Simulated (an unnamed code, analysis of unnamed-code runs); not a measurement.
# Hf_Al (+1) in a 80-atom cell of Al2O3 (R-3c), part 2 of 2

How does the lattice of Al2O3 (R-3c) respond to Hf_Al at charge +1, and which states lie at the filling edge? The model is a cell of 80 host atoms with 1 Al taken out and 1 Hf put in.

unnamed code; plane-wave PAW DFT, PBE; relaxation and single points of a defect supercell at fixed charge in a uniform background.

So far: Starting point; Geometry, PBE.

## (3) Levels and charges at this geometry

Level of this step: plane-wave PAW DFT, PBE; single point of a charged defect supercell on the structure relaxed with PBE; PAW set soft_1 (unnamed code).

This run also reports how far each state near the gap is spread.

qp1.point/input.yaml

```yaml
crystal:
  checkpoint: "../qp1.relax_smeared.run"
  host: checkpoint
total_charge: 1
basis:
  ecutwfc: 420
  xc_grid: 2
hamiltonian:
  xc: pbe
  pseudopotentials: { kind: paw, paw: { folder: soft_1 } }
kpoints:
  mp_grid: { grid: [1, 1, 1] }
scf:
  occupations: { method: fermi_dirac, width: 0.01 }
  max_iter: 100
output:
  forces: true
  eigenvalues: true
  charged_corrections:
    epsilon: [3.29, 3.29, 3.26]
    static_epsilon: [9.66, 9.66, 11.75]
    defect_position: [0.426056, 0.426056, 0.426056]
  eigenstates: { localisation: true }
  populations: true
  band_densities: [{ bands: [v1, v1] }, { bands: [c1, c1] }]
  write_density: true
  write_potential: true
  volumetric_format: npy
checkpoint:
  read: "../qp1.relax_smeared.run"
  write: "../qp1.point.run"
  compress: false
  write_wavefunctions: false
  write_every: 100000
```

On the command line:

```bash
$ dft run input.yaml --threads 4 --pin off --max-ram 7536MiB --backend cpu --events-out ev --progress --plain --runs-dir out
```

Numbers of over 12 decimals in the logs are rounded to 6 here.

Log:

```text
[...]
Warning: the atoms were moved onto the symmetric positions of the space group found under crystal.symmetry.tolerance 1.0e-5 (fractional; [...]
Warning: checkpoint.read: the run can stay near the saved state's solution: 61 site(s) moved relative to the saved geometry (max |Δs| = 6.038e-6 fractional); [...]
crystal.checkpoint: the structure is that of <dir>, a `relax` run, at its step 5: its result, under pbe at a charge of 1 e; 80 atoms read, 0 with a starting moment; crystal.structure_sha256 for this input is
[...]
Crystal: 80 atoms, lattice volume = 700.532 Å³
Basis set: ecut = 420 eV, 13721 PW (Γ), exchange–correlation on 144×144×144 points (8 copies of the dense FFT grid, shifted against one another)
Bands: 283, of which v1, the nominal top of the filled ones, is band 203 counted from 1 (202 counted from 0)
Symmetry: 3 space group operations
[...]
k-points: 1
[...]
iter 1 solved again at ethr=3.99e-8 eV; its pass at ethr=3.10e-3 eV (dr2=1.62e-4 eV) is discarded
[...]
SCF iter   3: F=-59751.708709 eV  HF=-59751.708709 eV  |F-HF|=1.41e-9  |Δ(HF+E_count)|=   2.15e-9  Δρ=8.37e-7  dr2=4.15e-9  ethr=3.49e-12  ⟨swp⟩=5.0  Hψ=1384  notcnv=0
SCF 1 converged in 3 iterations: F = -59751.708709 eV  dr2 = 4.15e-9
[...]
SCF converged after 3 iterations
Free energy (F): -59751.708709 eV
[...]
Internal energy: -59751.708709 eV  (E = F + TS)
E sigma→0 (E₀):  -59751.708709 eV
Fermi energy:    10.623382 eV
[...]
--- Forces (eV/Å), atoms counted from 1 ---
  atom   1  Al     0.00000000     0.00000000     0.00054670
  atom   2  Hf     0.00000000    -0.00000000    -0.00247142
  [... 15 atoms left out ...]
  atom  18  O      0.00052521    -0.00066659     0.00155633
  [... 1 atom left out ...]
  atom  20  O     -0.00007834     0.00032633    -0.00161312
  [... 4 atoms left out ...]
  atom  25  O     -0.00083989    -0.00012155     0.00155633
  atom  26  O      0.00032178    -0.00009532    -0.00161312
  [... 6 atoms left out ...]
  atom  33  Al    -0.00058185    -0.00065583    -0.00048957
  [... 13 atoms left out ...]
  atom  47  O      0.00031468     0.00078814     0.00155633
  [... 1 atom left out ...]
  atom  49  O     -0.00024344    -0.00023101    -0.00161312
  [... 13 atoms left out ...]
  atom  63  Al    -0.00027704     0.00083181    -0.00048957
  [... 17 atoms left out ...]
  max |Σ_I F_I| component: 4.41e-5 eV/Å
[...]
F Makov-Payne    = n/a  (the rows are of the electrons' constant alone; dft place-levels tells what screens the charge)
[...]
--- Band table (eV) ---
[...]
--- Löwdin populations: 80 sites ---
  site symbol       q [e]
     0     Al      1.7192
     1     Hf     24.4896
  [... 15 atoms left out ...]
    17      O      6.7337
  [... 1 atom left out ...]
    19      O      6.6984
  [... 4 atoms left out ...]
    24      O      6.7337
    25      O      6.6984
  [... 6 atoms left out ...]
    32     Al      1.7255
  [... 13 atoms left out ...]
    46      O      6.7337
  [... 1 atom left out ...]
    48      O      6.6984
  [... 13 atoms left out ...]
    62     Al      1.7255
  [... 17 atoms left out ...]
  spilling = 0.007086 (of n_electrons = 406.000000)
--- Band densities, each state counted as filled ---
  window                                       electrons  max residual (eV)  cut levels
  bands: [v1, v1]                               2.000000             2.2e-9           0
  bands: [c1, c1]                               2.000000             3.3e-5           0
```

The job ended after 8.8 s (4 threads of Arm Neoverse V1, shared host; peak memory 0.97 GiB; 31 s of CPU time).

From eigenstates.tsv, first k-point; energies on the run's zero. The participation number counts the atoms that a state is spread over, of 80; bands count from 0.

| spin | band | energy (eV) | occupation | participation | largest share on | share |
| --- | --- | --- | --- | --- | --- | --- |
| both | 197 | 7.555 | 2.00 | 28.3 | O56 | 0.09 |
| both | 198 | 7.555 | 2.00 | 28.3 | O39 | 0.08 |
| both | 199 | 7.589 | 2.00 | 29.3 | O36 | 0.07 |
| both | 200 | 7.734 | 2.00 | 49.3 | O59 | 0.03 |
| both | 201 | 7.734 | 2.00 | 49.3 | O40 | 0.03 |
| both | 202 | 7.768 | 2.00 | 50.3 | O15 | 0.03 |
| both | 203 | 13.478 | 0.00 | 5.3 | Hf2 | 0.42 |
| both | 204 | 13.565 | 0.00 | 2.9 | Hf2 | 0.58 |
| both | 205 | 13.565 | 0.00 | 2.9 | Hf2 | 0.58 |
| both | 206 | 13.752 | 0.00 | 27.7 | Hf2 | 0.16 |
| both | 207 | 16.141 | 0.00 | 64.8 | O18 | 0.02 |

Under PBE at the zone centre alone, the highest filled state is spread over 50 of 80 atoms, and the lowest empty one, 5.71 eV above it, is spread over 5 of 80 atoms.

Löwdin populations of the atoms near the centre, and their excess over far atoms of the same element, which can also hold differences between inequivalent host sites (the log counts sites from 0):

```csv
atom,distance from the centre (Å),electrons,excess
Hf2,0.11,24.490,-
O26,2.03,6.698,-0.088
O20,2.03,6.698,-0.088
O49,2.04,6.698,-0.088
O25,2.05,6.734,-0.053
O47,2.06,6.734,-0.053
O18,2.06,6.734,-0.053
Al1,2.74,1.719,0.003
```

Smooth density of the highest filled band in the ac plane at fractional y = 0.426, through the centre, with atoms of Hf and O and Al within 0.45 Å of it.

Ten steps, logarithmic in the rise over the least value, from '_' (0.00 × 1e-2 Å⁻³) to '@' (4.00 × 1e-2 Å⁻³), each cell a mean:
```
......__..::::....::..________....____....__..::..________
__......__--++==..::--..________....__..--==::::--::..____
__________::++**==..::::..______________--++++::::--::..__
..__________--++++--....::::..__________..==++==....------
==::__________::----::__::====::__________..::--::....==++
##**--______..::....::::..--****--__________..__......::**
%%%%++::____..==++--__..--::**%%**--__..::..--==::__::----
==++++--__..--==++++::__::====++**==....==++++**++::..--++
++--....____--**++----..__::--::::::..__==##%%##++==....--
::::..______..--++--..______......______..==##%%==::..____
________________::::..__..________________..--++==..______
______________..____..__::::..__________________....______
__________..__..::....--------..______..____..::..________
__________----::..::....====--..______..--::..::::::______
__________::====::........--::________..--==--....::::..__
..__________::==--::__........__________..--==--....::----
++--__________..::::..__..--==::____________..::::....==++
%%**--________....__......--****==..________..____....::**
%%%%**::__....::==--....----**@@##==__..::::--==::__::====
++****--__--++**++++==..::++++**##++..::++****++++::..==++
++--....__::++%%%%**==::__::====::::....==%%@@%%==--....--
::::..______--**%%##::..____..::::______::++%%@@**::..____
______________::==++--____________________..==++++::______
..________________....________________________......______
```
Columns run along a (10.4 Å), rows up along c (10.4 Å). Atoms in or near the plane, at fractional coordinates: Hf at (0.43, 0.43), O at (0.03, 0.22), O at (0.28, 0.13), Al at (0.43, 0.93), O at (0.03, 0.72), O at (0.26, 0.64), Al at (0.93, 0.43), O at (0.53, 0.21), O at (0.78, 0.13), Al at (0.93, 0.93), O at (0.53, 0.72), O at (0.78, 0.62).

Smooth density of the lowest empty band in the ac plane at fractional y = 0.426, through the centre, with atoms of Hf and O and Al within 0.45 Å of it.

Ten steps, logarithmic in the rise over the least value, from '0' (0.00 Å⁻³) to '9' (0.47 Å⁻³), each cell a mean:
```
00000000000000000000000000000
00000000000000000000000000000
00000000000000000000000000000
00000000000000100000000000000
00000000000000000000000000000
00011000000000000000000000000
21011210110002320000000000000
11001233220000332000000000000
00000123210122111000000100000
00000000010345421000000000000
00000000244367653200000000000
00000000147678875310000000000
00000000235768986420000000000
00000010268986776531000000000
00000000148996753321000000000
00000000025786564111000000000
00000000002443244200000000000
00000000000001122200000000000
10000000000003320000000000000
00000000000001200000000000000
00000000000000001211000100000
00000000000000001221100000000
00000000000000001111100000000
00000000000000000011000000000
```
Columns run along a (10.4 Å), rows up along c (10.4 Å). Atoms in or near the plane, at fractional coordinates: Hf at (0.43, 0.43), O at (0.03, 0.22), O at (0.28, 0.13), Al at (0.43, 0.93), O at (0.03, 0.72), O at (0.26, 0.64), Al at (0.93, 0.43), O at (0.53, 0.21), O at (0.78, 0.13), Al at (0.93, 0.93), O at (0.53, 0.72), O at (0.78, 0.62).

Valence density in the ac plane at fractional y = 0.426, through the centre, with atoms of Hf and O and Al within 0.45 Å of it. It is the smooth field of the valence electrons, not physical close to the nuclei.

Ten steps, logarithmic in the rise over the least value, from '0' (0 e/Å³) to '9' (42 e/Å³), each cell a mean:
```
00000011000000000000111000000
00000012110000000000111100000
00000011210000000000012110000
00000001110000000000001110000
10000000000011100000000000111
21000011100012321000011000123
43100123310013442100122210124
44210124531002343200134421012
22210013442100122210124542000
00100001232100001100012432100
00000000112110000000000122100
00000000013542000000000001000
00000011015887300000111000000
00000112113799620000111100000
00000011111478631000012110000
00000001110124421000001110000
10000000000011110000000000111
21000001000012321000011000123
43100012210013442100122210124
44310024431002443200134421012
22210013543100133210124542000
00100001343100001100012332100
00000000122100000000000121100
00000000000000000000000000000
```
Columns run along a (10.4 Å), rows up along c (10.4 Å). Atoms in or near the plane, at fractional coordinates: Hf at (0.43, 0.43), O at (0.03, 0.22), O at (0.28, 0.13), Al at (0.43, 0.93), O at (0.03, 0.72), O at (0.26, 0.64), Al at (0.93, 0.43), O at (0.53, 0.21), O at (0.78, 0.13), Al at (0.93, 0.93), O at (0.53, 0.72), O at (0.78, 0.62).

From the caveats of place-levels on the PBE run of this state at the zone centre alone, each cut to its opening words:

- charge +1: it parts from the run at its places by a charge that spreads by about 2.1 Å along one vector (1.4 Å or more is wide), by its potential at epsilon [3.29, 3.29, [...]
- charge +1: its only k-point is the zone centre, where a defect's energies can be off by tenths of an eV or more

## (4) Results

| Quantity | Value |
| --- | --- |
| charge | +1 |
| total moment | none, the run has no spin polarisation |
| energy gained in the first finished relaxation of this state as set up | 3.58 eV, from the randomly displaced start |
| largest displacement from the ideal sites | 0.16 Å |
| neighbours of Hf2 | O 1.99, O 1.99, O 1.99, O 2.14, O 2.14, O 2.14 Å |
| move of Hf2 off its site | 0.11 Å |
| highest filled state at the first k-point | spread over 50 of 80 atoms |
| lowest empty state at the first k-point | 5.71 eV above it, spread over 5 of 80 atoms |

At charge +1 the cell relaxes by 3.58 eV from its start (a figure that depends in part on that start) in its first finished relaxation; after the last one (PBE) atoms stand up to 0.16 Å from the ideal sites; at the first k-point the highest filled state is spread over 50 of 80 atoms and the lowest empty one lies 5.71 eV above it. place-levels (PBE) holds charge +1 at 0 μB, and puts (+1/0) at 5.37 eV above the valence top, with a gap of 5.85 eV. The energy fell by 3.578 eV from the randomly displaced start; against the sites as typed, O49 ends farthest off, by 0.16 Å, once the mean shift is taken out. Against a neutral run at the same places, place-levels reads the difference in charge as wide (2.10 Å where it is widest against the cell, wide from 1.37 Å); the carrier so read can be that of either run. Limits: sampling at the zone centre alone can move energies of charged and open-shell states by tenths of an eV or more in cells of this size; PBE makes the gap too small and tends to spread out bound carriers; spin–orbit coupling, which can matter with heavy atoms, is left out.

[Logs are printed without paths, hosts, clocks, repeated set-up lines and the standing remarks that a program may print on its own settings, such as how far it seeks lower states.]

[Hosts, paths, dates, database ids (printed as entryN), source tags and the programs' standing remarks are cut or masked in the printed files.]

[A defect's name tells the site on which it was built; relaxed atoms can leave that site.]

[For some hosts the program warned that the k-mesh of the response run may be too coarse for force constants and the static dielectric constant; such warnings are not shown here.]
